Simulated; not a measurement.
# The (100) face of fcc Cu (10-atom slab): surface electronic structure

How far below the vacuum do the levels of the (100) face of fcc Cu (10-atom slab) lie, and where along the normal do they sit?

What experiments report for this system:
- Work function, clean Cu(100) surface: 4.65 eV (UPS (He I) secondary electron cut-off, normal emission; single crystal cleaned by Ar+ bombardment and annealing in UHV). “Self-assembly of the chiral donor-acceptor molecule DCzDCN on Cu(100)”, 2023, arxiv:2310.19534.
- Work function, bare Cu(100) surface: 4.73 eV (clean single crystal surface, literature value; cited literature value, quoted in passing; measurement method and temperature not given). Quoted in “Contrasting Mechanisms for Photodissociation of Methyl Halides Adsorbed on Thin Films of C6H6 and C6F6”, 2021, arxiv:2101.10381.

Program: an electronic-structure code. Level of theory: DFT, PBEsol, plane-wave PAW, scalar-relativistic; PAW set soft_1. Results are calculated unless marked as measured.

**1. Starting point**

The cell holds 10 atoms: 10 Cu. Cell: a = 2.556 Å, b = 2.556 Å, c = 30.267 Å, α = 90.0°, β = 90.0°, γ = 90.0°. It derives from Cu. How the cell was made: stoichiometric; both faces alike; layers: 10. Regions: L1, 1 atom (1 Cu); L2, 1 atom (1 Cu); L3, 1 atom (1 Cu); mid, 2 atoms (2 Cu); rest, 5 atoms (5 Cu). Vacuum lies along c.

**2. Relaxing the atoms**

Levels and vacuum steps follow bond lengths, so the atoms are relaxed first. 4 atoms are held to stand for the bulk.

input.yaml reads:

```yaml
crystal:
  lattice:
    - [2.556191014, 0.0, 0.0]
    - [0.0, 2.556191014, 0.0]
    - [0.0, 0.0, 30.2675]
  atoms:
    - { symbol: Cu, position: [0.0, 0.0, 0.768728835] }
    - { symbol: Cu, position: [0.5, 0.5, 0.709011316] }
    - { symbol: Cu, position: [0.0, 0.0, 0.649293797] }
    - { symbol: Cu, position: [0.5, 0.5, 0.589576278] }
    - { symbol: Cu, position: [0.0, 0.0, 0.529858759] }
    - { symbol: Cu, position: [0.5, 0.5, 0.470141241] }
    - { symbol: Cu, position: [0.0, 0.0, 0.410423722] }
    - { symbol: Cu, position: [0.5, 0.5, 0.350706203] }
    - { symbol: Cu, position: [0.0, 0.0, 0.290988684] }
    - { symbol: Cu, position: [0.5, 0.5, 0.231271165] }
kpoints:
  mp_grid: { grid: [12, 12, 1] }
scf:
  occupations: { method: fermi_dirac, width: 0.05 }
  n_extra_bands: 10
hamiltonian:
  xc: pbesol
  pseudopotentials: { kind: paw, paw: { folder: soft_1 }, xc_functional: pbe }
output:
  forces: true
  write_potential: true
  volumetric_format: []
relax:
  f_tol: 0.03
  max_steps: 45
  constraints: [{ sites: [3, 4, 5, 6] }]
```

Command:

```console
> dft run input.yaml --threads 4 --pin off --max-ram 11264MiB --backend cpu --events-out ev --progress --plain --runs-dir out
```

Numbers of over 12 decimals in the logs are rounded to 6 here.

What it wrote:

```text
scf.n_extra_bands = 10 over 95 filled bands (N_el = 190.0): the run solves 105 bands
Engine: dft, x86_64-unknown-linux-gnu
Pseudopotentials: kind: paw
Pseudopotential: Cu, paw, valence charge 19, recommended cutoff 420 eV (normal), soft_1/Cu.paw
Functional definition: PBEsol
  exchange = pbesol_x
  correlation = pbesol_c
Crystal: 10 atoms, lattice volume = 197.771 Å³
Basis set: ecut = 420 eV, 3913 PW (Γ), exchange–correlation on 36×36×432 points (8 copies of the dense FFT grid, shifted against one another)
Bands: 105, of which v1, the nominal top of the filled ones, is band 95 counted from 1 (94 counted from 0)
Symmetry: 16 space group operations
Space group: P4/nmm (ITA 129), of the structure as read, at distance tolerance 5.8e-5 Å
k-points: 28 of 144
Non-local potential: Cu, projectors of the file, l = 0: 3, l = 1: 2, l = 2: 3, l = 3: 1
PAW form: soft (Blöchl's): semilocal exchange-correlation on the pseudo side does not see the compensation charge
PAW frozen core: Cu, regenerated for the run's functional, and the local potential with it (the file was generated under x = pbe(κ = 0.804, μ = 0.219515), c = pbe(β = 0.066725))
PAW one-centre angular grid: Cu, 590 points (default); XC on 64 Gauss nodes
Initial density: superposition of atomic densities (neutral atoms: chi_scale 0, normalization atom)
Initial wavefunctions: pseudopotential atomic-orbital guess
Functional: x = pbesol(κ = 0.804, μ = 0.123457), c = pbesol(β = 0.046)
SCF iter   1: F=—  HF=-65896.439999 eV  |F-HF|=—  |Δ(HF+E_count)|=         —  Δρ=2.21e-1  dr2=5.76e1  ethr=3.10e-3  ⟨swp⟩=6.1  Hψ=11009  notcnv=0  defer=3
preconditioner: auto → LDOS  [metal: Δε(μ)=0.014 eV  Ē_g=5.803 eV  σ=0.050 eV  W_gap=0.07  n_scr=70 (ndim 8)  ℏωp=27.7 eV  f_vac=0.382  D(μ)=5.12/eV (n_scr^D=20)  β→1.0]
SCF iter   2: F=—  HF=-65962.427782 eV  |F-HF|=—  |Δ(HF+E_count)|=    6.60e1  Δρ=4.48e-1  dr2=2.46e2  ethr=3.10e-3  ⟨swp⟩=4.0  Hψ=10152  notcnv=0  defer=57  recentre
SCF iter   3: F=—  HF=-65886.620569 eV  |F-HF|=—  |Δ(HF+E_count)|=    7.58e1  Δρ=4.40e-2  dr2=2.94e0  ethr=3.10e-3  ⟨swp⟩=4.0  Hψ=8419  notcnv=0  defer=78
SCF iter   4: F=—  HF=-65886.209219 eV  |F-HF|=—  |Δ(HF+E_count)|=   4.11e-1  Δρ=1.56e-2  dr2=3.15e-1  ethr=1.55e-3  ⟨swp⟩=2.2  Hψ=5112  notcnv=0  defer=73
SCF iter   5: F=—  HF=-65886.162167 eV  |F-HF|=—  |Δ(HF+E_count)|=   4.71e-2  Δρ=7.62e-3  dr2=1.27e-1  ethr=1.66e-4  ⟨swp⟩=2.2  Hψ=5438  notcnv=0  defer=76
SCF iter   6: F=—  HF=-65886.157370 eV  |F-HF|=—  |Δ(HF+E_count)|=   4.80e-3  Δρ=2.70e-3  dr2=1.93e-2  ethr=6.69e-5  ⟨swp⟩=2.2  Hψ=3963  notcnv=0  defer=76
SCF iter   7: F=—  HF=-65886.157620 eV  |F-HF|=—  |Δ(HF+E_count)|=   2.50e-4  Δρ=8.06e-4  dr2=1.45e-3  ethr=1.02e-5  ⟨swp⟩=2.1  Hψ=3977  notcnv=0  defer=76
SCF iter   8: F=—  HF=-65886.157744 eV  |F-HF|=—  |Δ(HF+E_count)|=   1.24e-4  Δρ=2.60e-4  dr2=9.29e-5  ethr=7.65e-7  ⟨swp⟩=2.0  Hψ=4378  notcnv=0  defer=76
SCF iter   9: F=—  HF=-65886.157758 eV  |F-HF|=—  |Δ(HF+E_count)|=   1.46e-5  Δρ=1.39e-4  dr2=3.06e-5  ethr=1.18e-8  ⟨swp⟩=12.2  Hψ=29713  notcnv=0
SCF iter  10: F=-65886.157760 eV  HF=-65886.157758 eV  |F-HF|=1.59e-6  |Δ(HF+E_count)|=   1.58e-8  Δρ=4.89e-5  dr2=3.97e-6  ethr=1.18e-8  ⟨swp⟩=11.1  Hψ=27213  notcnv=0
SCF 1 converged in 10 iterations: F = -65886.157760 eV  dr2 = 3.97e-6
  greatest PAW one-centre occupation: 1.000 electrons in one spin orbital (limit 2), on the Cu atom at site 9 (counted from 0), in its partial waves of l = 0
relax step   1: F+E_penalty+E_count = -65886.15775996 eV  Δ(F+E_penalty+E_count) = +0.000e0 eV  max|allowed force component| = 4.709e-1 eV/Å  Δτ_max = 0.0000 Å  (10 SCF iters, dr2 threshold 2.25e-5 eV, accepted)
Initial density: handed on by an earlier stage of this run
Initial wavefunctions: those handed on with the density
iter 1 solved again at ethr=1.04e-4 eV; its pass at ethr=3.10e-3 eV (dr2=1.97e-1 eV) is discarded
SCF iter   1: F=—  HF=-65886.256595 eV  |F-HF|=—  |Δ(HF+E_count)|=         —  Δρ=1.16e-2  dr2=1.71e-1  ethr=1.04e-4  ⟨swp⟩=2.0  Hψ=10962  notcnv=0  defer=70
preconditioner: auto → LDOS  [metal: Δε(μ)=0.024 eV  Ē_g=6.592 eV  σ=0.050 eV  W_gap=0.12  n_scr=70 (ndim 8)  ℏωp=27.7 eV  f_vac=0.385  D(μ)=4.60/eV (n_scr^D=18)  β→1.0]
SCF iter   2: F=—  HF=-65886.283545 eV  |F-HF|=—  |Δ(HF+E_count)|=   2.69e-2  Δρ=1.64e-2  dr2=3.68e-1  ethr=8.98e-5  ⟨swp⟩=2.7  Hψ=5677  notcnv=0  defer=70  recentre
SCF iter   3: F=—  HF=-65886.228167 eV  |F-HF|=—  |Δ(HF+E_count)|=   5.54e-2  Δρ=7.81e-3  dr2=1.11e-1  ethr=8.98e-5  ⟨swp⟩=2.3  Hψ=6206  notcnv=0  defer=70
SCF iter   4: F=—  HF=-65886.215080 eV  |F-HF|=—  |Δ(HF+E_count)|=   1.31e-2  Δρ=8.65e-4  dr2=1.35e-2  ethr=5.85e-5  ⟨swp⟩=2.0  Hψ=4446  notcnv=0  defer=70
SCF iter   5: F=—  HF=-65886.215809 eV  |F-HF|=—  |Δ(HF+E_count)|=   7.29e-4  Δρ=1.64e-3  dr2=3.13e-3  ethr=7.13e-6  ⟨swp⟩=2.1  Hψ=4325  notcnv=0  defer=70
SCF iter   6: F=—  HF=-65886.215129 eV  |F-HF|=—  |Δ(HF+E_count)|=   6.80e-4  Δρ=3.36e-4  dr2=2.24e-4  ethr=1.65e-6  ⟨swp⟩=2.2  Hψ=4475  notcnv=0  defer=70
SCF iter   7: F=—  HF=-65886.215150 eV  |F-HF|=—  |Δ(HF+E_count)|=   2.11e-5  Δρ=1.17e-4  dr2=1.67e-5  ethr=1.18e-7  ⟨swp⟩=2.7  Hψ=5234  notcnv=0  defer=70
SCF iter   8: F=-65886.215149 eV  HF=-65886.215156 eV  |F-HF|=6.85e-6  |Δ(HF+E_count)|=   5.50e-6  Δρ=6.84e-5  dr2=7.51e-6  ethr=7.29e-9  ⟨swp⟩=11.0  Hψ=27337  notcnv=0
SCF 2 converged in 8 iterations: F = -65886.215149 eV  dr2 = 7.51e-6
relax step   2: F+E_penalty+E_count = -65886.21514870 eV  Δ(F+E_penalty+E_count) = -5.739e-2 eV  max|allowed force component| = 3.066e-1 eV/Å  Δτ_max = 0.0959 Å  (8 SCF iters, dr2 threshold 1.39e-5 eV, accepted)
SCF iter   1: F=—  HF=-65886.385101 eV  |F-HF|=—  |Δ(HF+E_count)|=         —  Δρ=2.08e-2  dr2=6.74e-1  ethr=2.52e-3  ⟨swp⟩=5.1  Hψ=7093  notcnv=0  defer=37
preconditioner: auto → LDOS  [metal: Δε(μ)=0.039 eV  Ē_g=6.632 eV  σ=0.050 eV  W_gap=0.19  n_scr=70 (ndim 8)  ℏωp=27.7 eV  f_vac=0.395  D(μ)=4.36/eV (n_scr^D=18)  β→1.0]
SCF iter   2: F=—  HF=-65886.399909 eV  |F-HF|=—  |Δ(HF+E_count)|=   1.48e-2  Δρ=2.35e-2  dr2=9.12e-1  ethr=3.55e-4  ⟨swp⟩=3.0  Hψ=6453  notcnv=0  defer=60
SCF iter   3: F=—  HF=-65886.266605 eV  |F-HF|=—  |Δ(HF+E_count)|=   1.33e-1  Δρ=8.20e-3  dr2=2.15e-1  ethr=3.55e-4  ⟨swp⟩=2.4  Hψ=5543  notcnv=0  defer=60
SCF iter   4: F=—  HF=-65886.250996 eV  |F-HF|=—  |Δ(HF+E_count)|=   1.56e-2  Δρ=1.82e-3  dr2=2.25e-2  ethr=1.13e-4  ⟨swp⟩=2.0  Hψ=4825  notcnv=0  defer=61
SCF iter   5: F=—  HF=-65886.252193 eV  |F-HF|=—  |Δ(HF+E_count)|=   1.20e-3  Δρ=2.62e-3  dr2=1.01e-2  ethr=1.18e-5  ⟨swp⟩=2.5  Hψ=5014  notcnv=0  defer=61
SCF iter   6: F=—  HF=-65886.250676 eV  |F-HF|=—  |Δ(HF+E_count)|=   1.52e-3  Δρ=3.77e-4  dr2=5.16e-4  ethr=5.34e-6  ⟨swp⟩=2.1  Hψ=4401  notcnv=0  defer=61
SCF iter   7: F=—  HF=-65886.251013 eV  |F-HF|=—  |Δ(HF+E_count)|=   3.37e-4  Δρ=2.56e-4  dr2=6.80e-5  ethr=2.72e-7  ⟨swp⟩=2.0  Hψ=4438  notcnv=0  defer=61
SCF iter   8: F=—  HF=-65886.251020 eV  |F-HF|=—  |Δ(HF+E_count)|=   7.18e-6  Δρ=8.49e-5  dr2=9.24e-6  ethr=3.58e-8  ⟨swp⟩=2.0  Hψ=4495  notcnv=0  defer=61
SCF iter   9: F=-65886.251033 eV  HF=-65886.251034 eV  |F-HF|=3.80e-7  |Δ(HF+E_count)|=   1.38e-5  Δρ=4.34e-5  dr2=2.91e-6  ethr=3.09e-9  ⟨swp⟩=11.8  Hψ=28273  notcnv=0
SCF 3 converged in 9 iterations: F = -65886.251033 eV  dr2 = 2.91e-6
relax step   3: F+E_penalty+E_count = -65886.25103332 eV  Δ(F+E_penalty+E_count) = -3.588e-2 eV  max|allowed force component| = 3.908e-2 eV/Å  Δτ_max = 0.1609 Å  (9 SCF iters, dr2 threshold 5.88e-6 eV, accepted)
SCF iter   1: F=—  HF=-65886.251907 eV  |F-HF|=—  |Δ(HF+E_count)|=         —  Δρ=1.41e-3  dr2=2.02e-3  ethr=2.48e-5  ⟨swp⟩=3.2  Hψ=5717  notcnv=0  defer=71
preconditioner: auto → LDOS  [metal: Δε(μ)=0.010 eV  Ē_g=6.658 eV  σ=0.050 eV  W_gap=0.05  n_scr=70 (ndim 8)  ℏωp=27.7 eV  f_vac=0.396  D(μ)=4.20/eV (n_scr^D=18)  β→1.0]
SCF iter   2: F=—  HF=-65886.251895 eV  |F-HF|=—  |Δ(HF+E_count)|=   1.17e-5  Δρ=1.75e-3  dr2=3.98e-3  ethr=1.06e-6  ⟨swp⟩=3.0  Hψ=6962  notcnv=0  defer=69
SCF iter   3: F=—  HF=-65886.251659 eV  |F-HF|=—  |Δ(HF+E_count)|=   2.36e-4  Δρ=1.49e-3  dr2=2.78e-3  ethr=1.06e-6  ⟨swp⟩=2.7  Hψ=5542  notcnv=0  defer=69
SCF iter   4: F=—  HF=-65886.251244 eV  |F-HF|=—  |Δ(HF+E_count)|=   4.15e-4  Δρ=6.03e-4  dr2=4.48e-4  ethr=1.06e-6  ⟨swp⟩=2.0  Hψ=4113  notcnv=0  defer=69
SCF iter   5: F=—  HF=-65886.251161 eV  |F-HF|=—  |Δ(HF+E_count)|=   8.24e-5  Δρ=2.00e-4  dr2=4.93e-5  ethr=2.36e-7  ⟨swp⟩=2.0  Hψ=4115  notcnv=0  defer=69
SCF iter   6: F=—  HF=-65886.251338 eV  |F-HF|=—  |Δ(HF+E_count)|=   1.76e-4  Δρ=3.61e-5  dr2=2.50e-6  ethr=2.60e-8  ⟨swp⟩=2.1  Hψ=4620  notcnv=0  defer=69
SCF iter   7: F=-65886.251339 eV  HF=-65886.251338 eV  |F-HF|=2.89e-7  |Δ(HF+E_count)|=   5.22e-7  Δρ=8.74e-6  dr2=7.38e-8  ethr=5.26e-11  ⟨swp⟩=9.2  Hψ=24607  notcnv=0
SCF 4 converged in 7 iterations: F = -65886.251339 eV  dr2 = 7.38e-8
relax step   4: F+E_penalty+E_count = -65886.25133862 eV  Δ(F+E_penalty+E_count) = -3.053e-4 eV  max|allowed force component| = 1.235e-2 eV/Å  Δτ_max = 0.0148 Å  (7 SCF iters, accepted)
NSCF: frozen V_eff on 28 k-points
the band table was solved once a step of the walk had ended and its energy, with any forces and stress, was formed, with the checks that follow a solve (13451 applications of the Hamiltonian). They found nothing against the state; the energy, forces and stress were not computed again (output.eigenvalues in the input reference)
WARN: The output density's exchange-correlation potential varies sharply where the density is thin. Do not read a vacuum level from v_tot or v_xc, or from such a field of the output density. On a cell that repeats whose density bears no net charge and no dipole along the vacuum's axis use v_es (v_loc + v_h of the components); under efield.dipole_correction with no amplitude use v_es + v_field, which holds any externa [...]
SCF converged after 7 iterations
Free energy (F): -65886.251339 eV
Harris-Foulkes:  -65886.251338 eV  (|F-HF|=2.89e-7)
Internal energy: -65886.218472 eV  (E = F + TS)
E sigma→0 (E₀):  -65886.234906 eV
Entropy (-TS):   -0.032866 eV (-3.287 meV/atom)
Fermi energy:    7.828243 eV
--- Per-component energies (eV) ---
  E_band       = -5270.737594
  E_kinetic    = 2622.647361
  E_local      = -486541.539099  (includes V_loc(G=0)·N_el)
  E_nonlocal   = 8915.654742
  E_hartree    = 239010.750026
  E_xc         = -685.741321
  E_vxc        = -888.727476  (∫ρ·V_xc dr)
  E_paw        = -17788.093711  (= ΣΔE_a)
  E_vpaw       = -7400.237479  (= ΣTr[D̂ρ^β])
  E_aug_tail   = 0.009317  (compensation charges beyond the density's cutoff)
  E_ewald      = 188578.032187
  E_core_change = 2.062027  (= ΣΔE_core)
  E_smearing   = -0.032866  (= −TS)
  E_closure    = 0.000000  (closes the sum)
  Σ components = -65886.251339   (vs F -65886.251339, Δ=0.00e0)
--- Forces (eV/Å), atoms counted from 1 ---
  atom   1  Cu     0.00000000     0.00000000    -0.01235318
  atom   2  Cu     0.00000000    -0.00000000     0.00710314
  atom   3  Cu     0.00000000     0.00000000     0.00212914
  atom   4  Cu     0.00000000     0.00000000    -0.28061221
  atom   5  Cu     0.00000000    -0.00000000    -0.01029114
  atom   6  Cu    -0.00000000    -0.00000000     0.01029114
  atom   7  Cu    -0.00000000     0.00000000     0.28061221
  atom   8  Cu     0.00000000     0.00000000    -0.00212914
  atom   9  Cu     0.00000000     0.00000000    -0.00710314
  atom  10  Cu     0.00000000     0.00000000     0.01235318
  max |Σ_I F_I| component: 2.78e-17 eV/Å
--- Band table (eV; the first three rows and the last of 28) ---
  k-point 0: bands = [... 91 lower, 6.3307, 6.3307, 6.3465, 6.3467, 6.3833, 6.3833, 6.5507, 7.6566, ... 6 higher]
  k-point 1: bands = [... 91 lower, 6.2517, 6.2606, 6.2903, 6.2921, 6.3723, 6.3905, 6.9799, 8.0252, ... 6 higher]
  k-point 2: bands = [... 91 lower, 6.2122, 6.2637, 6.3012, 6.3731, 6.3776, 6.7360, 7.6668, 8.7927, ... 6 higher]
  k-point 27: bands = [... 91 lower, 9.3658, 9.9552, 9.9552, 10.9671, 10.9671, 12.0684, 12.0684, 13.3120, ... 6 higher]
--- Relaxed structure (4 steps of the walk, 4 accepted, 0 SCFs on fresh bases) ---
  F+E_penalty+E_count = -65886.25133862 eV   max|allowed force component| = 1.235e-2 eV/Å
  atoms:
    - { symbol: Cu, position: [0, 0.0, 0.760733] }
    - { symbol: Cu, position: [0.5, 0.5, 0.704862] }
    - { symbol: Cu, position: [0, 0.0, 0.647047] }
    - { symbol: Cu, position: [0.5, 0.5, 0.589576278] }
    - { symbol: Cu, position: [0.0, 0.0, 0.529858759] }
    - { symbol: Cu, position: [0.5, 0.5, 0.470141241] }
    - { symbol: Cu, position: [0.0, 0.0, 0.410423722] }
    - { symbol: Cu, position: [0.5, 0.5, 0.352953] }
    - { symbol: Cu, position: [0, 0, 0.295138] }
    - { symbol: Cu, position: [0.5, 0.5, 0.239267] }
```

The job ended after 35 s (4 threads of AMD EPYC 7B13 (Zen 3), shared host; peak memory 1.1 GiB; 2.2 min of CPU time).

Relaxation path:

```csv
step,energy less that of the first step (eV),largest force component (eV/Å)
1,0.0000,0.4709
2,-0.0574,0.3066
3,-0.0933,0.0391
4,-0.0936,0.0124
```

Forces are held to the 16 operations that the run works with; a distortion that breaks them can't arise in this run.

The atoms that moved most (Å):

```csv
atom,dx,dy,dz,length
Cu1,0.000,0.000,-0.242,0.242
Cu10,0.000,0.000,0.242,0.242
Cu9,0.000,0.000,0.126,0.126
Cu2,0.000,0.000,-0.126,0.126
Cu3,0.000,0.000,-0.068,0.068
Cu8,0.000,0.000,0.068,0.068
```

The relaxed structure:

```cif
data_structure
_symmetry_space_group_name_H-M 'P 1'
_symmetry_Int_Tables_number 1
_cell_length_a 2.5562
_cell_length_b 2.5562
_cell_length_c 30.2675
_cell_angle_alpha 90.000
_cell_angle_beta 90.000
_cell_angle_gamma 90.000
_cell_volume 197.77
loop_
_atom_site_label
_atom_site_type_symbol
_atom_site_fract_x
_atom_site_fract_y
_atom_site_fract_z
_atom_site_occupancy
Cu1 Cu 0.00000 0.00000 0.76073 1
Cu2 Cu 0.50000 0.50000 0.70486 1
Cu3 Cu 0.00000 0.00000 0.64705 1
Cu4 Cu 0.50000 0.50000 0.58958 1
Cu5 Cu 0.00000 0.00000 0.52986 1
Cu6 Cu 0.50000 0.50000 0.47014 1
Cu7 Cu 0.00000 0.00000 0.41042 1
Cu8 Cu 0.50000 0.50000 0.35295 1
Cu9 Cu 0.00000 0.00000 0.29514 1
Cu10 Cu 0.50000 0.50000 0.23927 1
```

Numbers from this step:

```
free energy               : -65886.2513 eV
energy at zero smearing   : -65886.2349 eV
smearing term TS          : 0.03287 eV
Fermi energy              : 7.828 eV
symmetry operations       : 16
work function, upper face : 4.612 eV
work function, lower face : 4.612 eV
```

The relaxation ends 9.4 meV an atom lower, with a largest force component of 0.012 eV/Å on the free atoms.

[end of part 1 of 3]

[Logs are printed without paths, hosts, clocks, repeated set-up lines and the standing remarks that a program may print on its own settings, such as how far it seeks lower states.]

[Hosts, paths, dates, database ids (printed as entryN), source tags and the programs' standing remarks are cut or masked in the printed files.]

[Maps of the electrostatic potential energy from the program leave out the sawtooth potential of an applied field or a dipole correction, so their vacuum need not be flat; work functions include it.]
